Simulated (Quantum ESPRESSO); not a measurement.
# Bands by layer and vacuum level of the (110) face of hcp Be (28-atom slab), part 3 of 8

Wanted: the bands by layer, the work function or ionisation potential, and valence spectra of the (110) face of hcp Be (28-atom slab).

Quantum ESPRESSO 7.5; DFT, PBEsol, plane waves, ultrasoft GBRV pseudopotentials, scalar-relativistic.

So far, work function, upper face (eV): step 4 (planar potential and vacuum level) 4.03.

### 5. Projected DOS and spectra

projwfc.x splits the states by atom and shell, which the spectra need, since each shell has its own cross section.

Input file projwfc.in:

```
&projwfc
  prefix = 'pes'
  outdir = './tmp'
  filpdos = 'pes'
  ngauss = 0
  degauss = 0.01102
  DeltaE = 0.05
  Emin = -27.08
  Emax = 14.92
/
```

Started as:

```sh
$ OMP_NUM_THREADS=1 mpirun -n 4 projwfc.x -in projwfc.in > projwfc.out
```

Log:

```text
[banner, memory and clock lines left out]
Program PROJWFC v.7.5 starts

          URL

     ./tmp/pes.save/

     IMPORTANT: XC functional enforced from input :
     Exchange-correlation= PBESOL
                           (   1   4  10   8   0   0   0)
     Any further DFT definition will be discarded
     Please, verify this is what you really want

     negative rho (up, down):  1.540E-04 0.000E+00

     Gaussian broadening (read from input): ngauss,degauss=   0    0.011020

     Calling projwave ....
     one sub-group per band group will be used

     linear algebra parallelized on   4 procs

  Problem Sizes
  natomwfc =          140
  nx       =           70
  nbnd     =           76
  nkstot   =           36
  npwx     =         3021
  nkb      =          392

     Atomic states used for projection
     (read from pseudopotential files):

     state #   1: atom   1 (Be ), wfc  1 (l=0 m= 1)
     state #   2: atom   1 (Be ), wfc  2 (l=0 m= 1)
     state #   3: atom   1 (Be ), wfc  3 (l=1 m= 1)
     state #   4: atom   1 (Be ), wfc  3 (l=1 m= 2)
     state #   5: atom   1 (Be ), wfc  3 (l=1 m= 3)
     state #   6: atom   2 (Be ), wfc  1 (l=0 m= 1)
     state #   7: atom   2 (Be ), wfc  2 (l=0 m= 1)
     state #   8: atom   2 (Be ), wfc  3 (l=1 m= 1)
     state #   9: atom   2 (Be ), wfc  3 (l=1 m= 2)
     state #  10: atom   2 (Be ), wfc  3 (l=1 m= 3)
     state #  11: atom   3 (Be ), wfc  1 (l=0 m= 1)
     state #  12: atom   3 (Be ), wfc  2 (l=0 m= 1)
     state #  13: atom   3 (Be ), wfc  3 (l=1 m= 1)
     state #  14: atom   3 (Be ), wfc  3 (l=1 m= 2)
     state #  15: atom   3 (Be ), wfc  3 (l=1 m= 3)
     state #  16: atom   4 (Be ), wfc  1 (l=0 m= 1)
[...]
state # 133: atom  27 (Be ), wfc  3 (l=1 m= 1)
     state # 134: atom  27 (Be ), wfc  3 (l=1 m= 2)
     state # 135: atom  27 (Be ), wfc  3 (l=1 m= 3)
     state # 136: atom  28 (Be ), wfc  1 (l=0 m= 1)
     state # 137: atom  28 (Be ), wfc  2 (l=0 m= 1)
     state # 138: atom  28 (Be ), wfc  3 (l=1 m= 1)
     state # 139: atom  28 (Be ), wfc  3 (l=1 m= 2)
     state # 140: atom  28 (Be ), wfc  3 (l=1 m= 3)

 k =   0.0000000000  0.0000000000  0.0000000000
==== e(   1) =   -96.43863 eV ====
     psi = 0.241*[#   1]+0.241*[#   6]+0.241*[# 131]+0.241*[# 136]+0.003*[#  13]
          +0.003*[#  18]+0.003*[# 123]+0.003*[# 128]+0.002*[#  12]+0.002*[#  17]
          +0.002*[#  23]+0.002*[#  28]+0.002*[# 113]+0.002*[# 118]+0.002*[# 122]
          +0.002*[# 127]
    |psi|^2 = 1.000
==== e(   2) =   -96.43859 eV ====
     psi = 0.241*[#   1]+0.241*[#   6]+0.241*[# 131]+0.241*[# 136]+0.003*[#  13]
          +0.003*[#  18]+0.003*[# 123]+0.003*[# 128]+0.002*[#  12]+0.002*[#  17]
          +0.002*[# 122]+0.002*[# 127]+0.002*[#  23]+0.002*[#  28]+0.002*[# 113]
          +0.002*[# 118]
    |psi|^2 = 1.000
==== e(   3) =   -96.42844 eV ====
     psi = 0.246*[#   1]+0.246*[#   6]+0.246*[# 131]+0.246*[# 136]+0.002*[#   2]
          +0.002*[#   7]+0.002*[# 132]+0.002*[# 137]
    |psi|^2 = 1.000
==== e(   4) =   -96.42842 eV ====
     psi = 0.246*[#   1]+0.246*[#   6]+0.246*[# 131]+0.246*[# 136]+0.002*[#   2]
          +0.002*[#   7]+0.002*[# 132]+0.002*[# 137]
    |psi|^2 = 1.000
==== e(   5) =   -96.11230 eV ====
     psi = 0.147*[#  61]+0.147*[#  66]+0.147*[#  71]+0.147*[#  76]+0.073*[#  51]
          +0.073*[#  56]+0.073*[#  81]+0.073*[#  86]+0.012*[#  41]+0.012*[#  46]
          +0.012*[#  91]+0.012*[#  96]+0.004*[#  43]+0.004*[#  48]+0.004*[#  93]
          +0.004*[#  98]+0.003*[#  53]+0.003*[#  58]+0.003*[#  83]+0.003*[#  88]
          +0.002*[#  33]+0.002*[#  38]+0.002*[#  62]+0.002*[#  67]+0.002*[#  72]
          +0.002*[#  77]+0.002*[# 103]+0.002*[# 108]+0.002*[#  52]+0.002*[#  57]
          +0.002*[#  82]+0.002*[#  87]+0.001*[#  42]+0.001*[#  47]+0.001*[#  92]
          +0.001*[#  97]+0.001*[#  31]+0.001*[#  36]+0.001*[# 101]+0.001*[# 106]

    |psi|^2 = 1.000
==== e(   6) =   -96.10341 eV ====
     psi = 0.139*[#  51]+0.139*[#  56]+0.139*[#  81]+0.139*[#  86]+0.042*[#  41]
          +0.042*[#  46]+0.042*[#  91]+0.042*[#  96]+0.037*[#  61]+0.037*[#  66]
          +0.037*[#  71]+0.037*[#  76]+0.011*[#  63]+0.011*[#  68]+0.011*[#  73]
          +0.011*[#  78]+0.009*[#  21]+0.009*[#  26]+0.009*[# 111]+0.009*[# 116]
          +0.006*[#  31]+0.006*[#  36]+0.006*[# 101]+0.006*[# 106]+0.001*[#  33]
          +0.001*[#  38]+0.001*[# 103]+0.001*[# 108]+0.001*[#  53]+0.001*[#  58]
          +0.001*[#  83]+0.001*[#  88]
    |psi|^2 = 1.000
==== e(   7) =   -96.09673 eV ====
     psi = 0.130*[#  21]+0.130*[#  26]+0.130*[# 111]+0.130*[# 116]+0.039*[#  41]
[...]
+0.001*[# 102]+0.001*[# 107]+0.001*[# 122]+0.001*[# 127]
    |psi|^2 = 1.000
==== e(   8) =   -96.09520 eV ====
     psi = 0.196*[#  21]+0.196*[#  26]+0.196*[# 111]+0.196*[# 116]+0.013*[#  31]
[...]
+0.002*[# 123]+0.002*[# 128]
    |psi|^2 = 1.000
==== e(   9) =   -96.09265 eV ====
     psi = 0.084*[#  21]+0.084*[#  26]+0.084*[# 111]+0.084*[# 116]+0.080*[#  51]
[...]
+0.001*[#  93]+0.001*[#  98]
    |psi|^2 = 1.000
==== e(  10) =   -96.09203 eV ====
     psi = 0.177*[#  61]+0.177*[#  66]+0.177*[#  71]+0.177*[#  76]+0.064*[#  51]
[...]
|psi|^2 = 1.000
==== e(  11) =   -96.08778 eV ====
     psi = 0.241*[#  61]+0.241*[#  66]+0.241*[#  71]+0.241*[#  76]+0.004*[#  41]
[...]
+0.002*[#  86]
    |psi|^2 = 1.000
==== e(  12) =   -96.08747 eV ====
     psi = 0.179*[#  61]+0.179*[#  66]+0.179*[#  71]+0.179*[#  76]+0.035*[#  41]
[...]
|psi|^2 = 1.000
==== e(  13) =   -96.08715 eV ====
     psi = 0.235*[#  51]+0.235*[#  56]+0.235*[#  81]+0.235*[#  86]+0.005*[#  41]
[...]
|psi|^2 = 1.000
==== e(  14) =   -96.08547 eV ====
     psi = 0.167*[#  51]+0.167*[#  56]+0.167*[#  81]+0.167*[#  86]+0.065*[#  61]
[...]
+0.001*[#  72]+0.001*[#  77]+0.001*[#  91]+0.001*[#  96]
    |psi|^2 = 1.000
==== e(  15) =   -96.08464 eV ====
     psi = 0.226*[#  21]+0.226*[#  26]+0.226*[# 111]+0.226*[# 116]+0.012*[#  51]
[...]
|psi|^2 = 1.000
==== e(  16) =   -96.08456 eV ====
     psi = 0.233*[#  21]+0.233*[#  26]+0.233*[# 111]+0.233*[# 116]+0.006*[#  51]
[...]
|psi|^2 = 1.000
[...]
+0.001*[#  58]+0.001*[#  83]+0.001*[#  88]
[...]
+0.001*[#  38]+0.001*[# 103]+0.001*[# 108]
[...]
+0.001*[#  97]+0.001*[# 102]+0.001*[# 107]
[...]
+0.001*[#  37]+0.001*[# 102]+0.001*[# 107]
[...]
+0.002*[#  37]+0.002*[# 102]+0.002*[# 107]
[...]
+0.002*[#  37]+0.002*[# 102]+0.002*[# 107]
[...]
+0.001*[# 103]+0.001*[# 108]+0.001*[# 112]+0.001*[# 117]
[...]
+0.001*[# 103]+0.001*[# 108]+0.001*[# 112]+0.001*[# 117]
[...]
+0.002*[#  17]+0.002*[# 122]+0.002*[# 127]
[...]
+0.002*[#  17]+0.002*[# 122]+0.002*[# 127]
[...]
+0.002*[#  31]+0.002*[#  36]+0.002*[# 101]+0.002*[# 106]
[...]
+0.001*[# 121]+0.001*[# 126]
[...]
+0.001*[#  81]+0.001*[#  86]
[...]
+0.001*[#   6]+0.001*[# 131]+0.001*[# 136]
[...]
+0.002*[# 131]+0.002*[# 136]
[...]
+0.001*[# 136]
[...]
+0.002*[#  27]+0.002*[# 112]+0.002*[# 117]
[...]
+0.001*[#  17]+0.001*[# 122]+0.001*[# 127]
[...]
+0.003*[#   9]+0.003*[# 134]+0.003*[# 139]
[...]
+0.003*[#  69]+0.003*[#  74]+0.003*[#  79]
[...]
+0.001*[#  87]
[...]
+0.001*[# 120]+0.001*[# 125]+0.001*[# 130]
[...]
+0.021*[#  54]+0.021*[#  59]+0.021*[#  84]+0.021*[#  89]
[...]
+0.001*[#  53]+0.001*[#  58]
[...]
+0.001*[#  93]+0.001*[#  98]
[...]
+0.001*[# 118]
[...]
+0.002*[#  83]+0.002*[#  88]
[...]
+0.002*[#  62]+0.002*[#  67]+0.002*[#  72]+0.002*[#  77]
[...]
+0.001*[#  53]+0.001*[#  58]+0.001*[#  83]+0.001*[#  88]
[...]
+0.021*[#  24]+0.021*[#  29]+0.021*[# 114]+0.021*[# 119]
[...]
+0.001*[#  12]+0.001*[#  17]+0.001*[# 122]+0.001*[# 127]
[...]
+0.001*[#   2]
[...]
+0.001*[# 108]
[...]
+0.004*[# 108]
[...]
+0.001*[# 120]
[...]
+0.001*[# 122]+0.001*[# 127]
[...]
+0.001*[#  82]+0.001*[#  87]+0.001*[# 122]+0.001*[# 127]
[...]
+0.001*[#   5]+0.001*[#  10]+0.001*[# 135]+0.001*[# 140]
[...]
+0.002*[#  83]+0.002*[#  88]+0.002*[# 122]+0.002*[# 127]
[...]
k =   0.0000000000  0.0905500189  0.0000000000
[...]
+0.002*[# 127]
[...]
+0.002*[# 127]
[...]
+0.001*[#  78]
[...]
+0.002*[# 123]+0.002*[# 128]
[...]
+0.002*[#  80]
[...]
+0.001*[#  93]+0.001*[#  98]
[...]
+0.001*[#  31]+0.001*[#  36]+0.001*[# 101]+0.001*[# 106]
[...]
+0.001*[# 103]+0.001*[# 108]
[...]
+0.001*[#  62]+0.001*[#  67]+0.001*[#  72]+0.001*[#  77]
[...]
+0.001*[#  31]+0.001*[#  36]+0.001*[# 101]+0.001*[# 106]
[...]
+0.002*[#  71]+0.002*[#  76]+0.002*[# 101]+0.002*[# 106]
[...]
+0.002*[#  31]+0.002*[#  36]+0.002*[# 101]+0.002*[# 106]
[...]
+0.002*[#  71]+0.002*[#  76]+0.002*[# 101]+0.002*[# 106]
[...]
+0.002*[#  91]+0.002*[#  96]
[...]
+0.002*[#  91]+0.002*[#  96]
[...]
+0.002*[# 101]+0.002*[# 106]+0.002*[# 115]+0.002*[# 120]
[...]
+0.001*[# 121]+0.001*[# 126]
[...]
+0.001*[# 125]+0.001*[# 130]+0.001*[# 131]+0.001*[# 136]
[...]
+0.001*[# 137]
[...]
+0.001*[# 100]
[...]
+0.021*[#  54]+0.021*[#  59]+0.021*[#  84]+0.021*[#  89]
[...]
+0
[... cut ...]
]+0.026*[#  53]+0.026*[#  58]
[...]
+0.001*[# 113]+0.001*[# 118]
[...]
+0.001*[# 113]+0.001*[# 118]
[...]
+0.001*[#  98]
[...]
+0.001*[#  98]
[...]
+0.002*[# 103]+0.002*[# 108]
[...]
+0.002*[# 103]+0.002*[# 108]
[...]
k =  -0.5000000000 -0.4527500943  0.0000000000
[...]
+0.002*[# 139]
[...]
+0.002*[# 139]
[...]
+0.002*[# 139]
[...]
+0.002*[# 139]
[...]
+0.001*[#  60]+0.001*[#  85]+0.001*[#  90]
[...]
+0.001*[#  60]+0.001*[#  85]+0.001*[#  90]
[...]
+0.001*[#  60]+0.001*[#  85]+0.001*[#  90]
[...]
+0.001*[#  44]+0.001*[#  49]
[...]
+0.001*[#  44]+0.001*[#  49]
[...]
+0.001*[#  44]+0.001*[#  49]
[...]
+0.001*[#  44]+0.001*[#  49]
[...]
psi = 0.231*[#  41]+0.231*[#  46]+0.231*[#  91]+0.231*[#  96]+0.009*[#  21]
[...]
|psi|^2 = 1.000
==== e(  19) =   -96.07971 eV ====
     psi = 0.231*[#  41]+0.231*[#  46]+0.231*[#  91]+0.231*[#  96]+0.009*[#  21]
[...]
|psi|^2 = 1.000
==== e(  20) =   -96.07971 eV ====
     psi = 0.231*[#  41]+0.231*[#  46]+0.231*[#  91]+0.231*[#  96]+0.009*[#  21]
[...]
|psi|^2 = 1.000
==== e(  21) =   -96.05975 eV ====
     psi = 0.241*[#  31]+0.241*[#  36]+0.241*[# 101]+0.241*[# 106]+0.001*[#  24]
[...]
+0.001*[# 100]+0.001*[# 115]+0.001*[# 120]
    |psi|^2 = 1.000
==== e(  22) =   -96.05975 eV ====
     psi = 0.241*[#  31]+0.241*[#  36]+0.241*[# 101]+0.241*[# 106]+0.001*[#  24]
[...]
+0.001*[# 100]+0.001*[# 115]+0.001*[# 120]
    |psi|^2 = 1.000
==== e(  23) =   -96.05975 eV ====
     psi = 0.241*[#  31]+0.241*[#  36]+0.241*[# 101]+0.241*[# 106]+0.001*[#  24]
[...]
+0.001*[# 100]+0.001*[# 115]+0.001*[# 120]
    |psi|^2 = 1.000
==== e(  24) =   -96.05975 eV ====
     psi = 0.241*[#  31]+0.241*[#  36]+0.241*[# 101]+0.241*[# 106]+0.001*[#  24]
          +0.001*[#  29]+0.001*[#  32]+0.001*[#  37]+0.001*[# 114]+0.001*[#  34]
          +0.001*[#  39]+0.001*[# 102]+0.001*[# 107]+0.001*[# 119]+0.001*[#  25]
          +0.001*[#  30]+0.001*[#  44]+0.001*[#  49]+0.001*[#  94]+0.001*[#  99]
          +0.001*[# 104]+0.001*[# 109]+0.001*[#  45]+0.001*[#  50]+0.001*[#  95]
          +0.001*[# 100]+0.001*[# 115]+0.001*[# 120]
    |psi|^2 = 1.000
==== e(  25) =   -95.63970 eV ====
     psi = 0.242*[#  11]+0.242*[#  16]+0.242*[# 121]+0.242*[# 126]+0.002*[#   4]
          +0.001*[#   5]+0.002*[#   9]+0.001*[#  10]+0.001*[#  12]+0.001*[#  14]
          +0.001*[# 124]+0.002*[# 134]+0.001*[# 135]+0.002*[# 139]+0.001*[# 140]
          +0.001*[#  17]+0.001*[#  19]+0.001*[# 122]+0.001*[# 127]+0.001*[# 129]
          +0.001*[#  24]+0.001*[#  29]+0.001*[# 114]+0.001*[# 119]+0.001*[#  25]
          +0.001*[#  30]+0.001*[# 115]+0.001*[# 120]
    |psi|^2 = 1.000
==== e(  26) =   -95.63970 eV ====
```

Run time: 9.6 s. Hardware: 4 MPI ranks of Arm Neoverse V1, shared host.

This step gave:

| Quantity | Value |
| --- | --- |
| zero of energy | Fermi level |
| share of occupied states in no projected shell | 0.0037 of the occupied states in the window |
| DOS at the Fermi level | 2.977 states/eV/cell |

The DOS has structure finer than the step of the table below, so its rows give means over 0.5 eV, whole bins alone (the curve runs from -12.9 to 3.67 eV). Peaks (eV: height): total -5.43: 7.4, -4.13: 8.2, -2.93: 9.13, -2.33: 10.7, -1.73: 8.08, 1.47: 8.53, 2.17: 11.4; Be 2p -5.43: 5.92, -4.13: 7.02, -2.93: 8.05, -2.33: 9.48, -1.63: 7.38, 1.47: 6.50, 2.07: 8.07; Be 2s -5.43: 1.46, -2.33: 1.12, 2.17: 3.29.

The DOS by E, zero at the Fermi level; means over each step; values in states/eV/cell:

```
E (eV)   total    Be 2p   Be 2s
 -12.0       0        0       0
 -11.5  0.0124  0.00163  0.0108
 -11.0   0.684    0.177   0.507
 -10.5    1.64    0.692   0.943
 -10.0    2.32     1.24    1.08
  -9.5    2.91     1.76    1.15
  -9.0    3.24     2.10    1.13
  -8.5    3.83     2.60    1.22
  -8.0    4.03     2.85    1.18
  -7.5    4.50     3.26    1.23
  -7.0    5.03     3.73    1.29
  -6.5    5.08     3.86    1.20
  -6.0    5.63     4.34    1.27
  -5.5    6.42     5.12    1.28
  -5.0    6.02     4.93    1.07
  -4.5    7.28     6.11    1.14
  -4.0    7.69     6.68   0.972
  -3.5    6.79     6.04   0.714
  -3.0    7.92     6.99   0.894
  -2.5    8.81     7.78   0.985
  -2.0    7.32     6.64   0.636
  -1.5    6.65     6.09   0.521
  -1.0    4.08     3.86   0.205
  -0.5    2.82     2.66   0.143
   0.0    2.74     2.60   0.124
   0.5    2.91     2.51   0.382
   1.0    7.73     5.93    1.73
   1.5    8.01     6.02    1.89
   2.0    9.95     7.17    2.63
   2.5    9.23     6.69    2.36
   3.0    5.69     4.54   0.956
```

This run's widths, added to any smearing of the DOS itself: Gaussian 0.3 eV, Lorentzian 0.2 eV. Intensity against binding energy, zero at the Fermi level; values in % of the maximum within 13 eV:

```
binding energy (eV)  21.2 eV  100 eV  900 eV  1486.7 eV  5414.7 eV
                 -1     1.52    1.38    1.04       1.02       1.01
                  0     16.1    11.7    7.02       6.82       6.60
                  1     46.2    33.7    20.5       19.9       19.3
                  2     83.3    75.7    54.0       52.9       51.8
                  3     89.0    89.1    71.5       70.5       69.5
                  4     86.1    92.0    78.1       77.2       76.3
                  5     72.8    90.5    86.6       86.2       85.9
                  6     68.9    97.2    98.7       98.7       98.6
                  7     61.9    93.0    99.1       99.3       99.5
                  8     51.4    82.3    91.6       92.0       92.4
                  9     42.6    74.6    87.2       87.8       88.5
                 10     32.1    64.3    80.8       81.6       82.5
                 11     11.6    26.7    38.3       39.0       39.7
                 12        -    2.02    2.51       2.53       2.56
```

Maxima picked by a test of local sharpness, so broad peaks and shoulders can be missing; peaks within 0.45 eV of a curve's cut are left out. Valence peaks, by row:

```
photon energy (eV)  binding energy (eV)  height (% of the maximum within 13 eV)  main shell  its share (%)
              21.2                6.954                                   62.13       Be 2p          61.88
              21.2                5.404                                   76.29       Be 2p          69.21
              21.2                4.154                                   87.77       Be 2p          77.16
              21.2                2.404                                     100       Be 2p          81.92
               100                9.254                                   75.49       Be 2s          89.19
               100                8.254                                   84.48       Be 2s          86.14
               100                7.004                                   93.19       Be 2s          83.07
               100                6.104                                   97.68       Be 2s             81
               100                5.454                                   99.53       Be 2s          78.37
               100                4.654                                   98.59       Be 2s          74.68
               100                2.404                                     100       Be 2s          63.48
               900                9.304                                   89.38       Be 2s          99.02
               900                8.304                                   94.56       Be 2s          98.68
               900                7.054                                   99.41       Be 2s          98.32
               900                6.154                                     100       Be 2s          98.04
               900                5.454                                   98.93       Be 2s          97.66
               900                4.704                                   91.35       Be 2s          97.15
               900                2.454                                    76.4       Be 2s          95.43
              1487                9.304                                   90.04       Be 2s          99.42
              1487                8.304                                      95       Be 2s          99.22
              1487                7.054                                   99.62       Be 2s             99
              1487                6.154                                     100       Be 2s          98.83
              1487                5.454                                   98.77       Be 2s          98.61
              1487                4.704                                   90.84       Be 2s           98.3
              1487                2.454                                   75.17       Be 2s          97.26
              5415                9.304                                   90.76       Be 2s          99.84
              5415                8.304                                   95.47       Be 2s          99.78
              5415                7.054                                   99.85       Be 2s          99.72
              5415                6.154                                     100       Be 2s          99.68
              5415                5.454                                   98.59       Be 2s          99.61
              5415                4.704                                   90.29       Be 2s          99.53
              5415                2.454                                   73.85       Be 2s          99.23
```

The spectra weight each projected shell by its atomic cross section (Dirac–Hartree–Slater) and angular factor, for linear light with the analyser at 30° from the polarisation. Broadening, on top of any smearing of the DOS itself: a Gaussian of 0.3 eV and a Lorentzian of 0.2 eV plus 0 times the binding energy (full widths), Fermi edge at 300 K. Each atom is damped by exp[−depth/(λ cos θ)], θ = 30° from the normal, λ from the universal curve. Curves are cut 10 eV under the photon energy, above any shell that the free atom's threshold puts out of reach, or at the lower edge of the window: 11.2 eV at 21.2 eV, 13 eV at 100 eV, 13 eV at 900 eV, 13 eV at 1486.7 eV and 13 eV at 5414.7 eV. Dipole terms alone, which is rough above 3 keV; no background, satellites or final-state effects.

How the area divides among the shells (%):

```
shell  21.2 eV  100 eV  900 eV  1486.7 eV  5414.7 eV
Be 2s     29.2    76.1    97.5       98.5       99.6
Be 2p     70.8    23.9     2.5        1.5        0.4
```

The DOS rests on a finite mesh, so a small value at the Fermi level is uncertain. At the Fermi level the DOS is 2.98 states/eV a cell, and on the broadened curves Be 2p holds 95 % of the total there.

(Part 3 of 8 ends here.)

[Logs are printed without paths, hosts, clocks, repeated set-up lines and the standing remarks that a program may print on its own settings, such as how far it seeks lower states.]

[Hosts, paths, dates, database ids (printed as entryN), source tags and the programs' standing remarks are cut or masked in the printed files.]

[Maps of the electrostatic potential energy from the unnamed code leave out the sawtooth potential of an applied field or a dipole correction, so their vacuum need not be flat; work functions include it.]
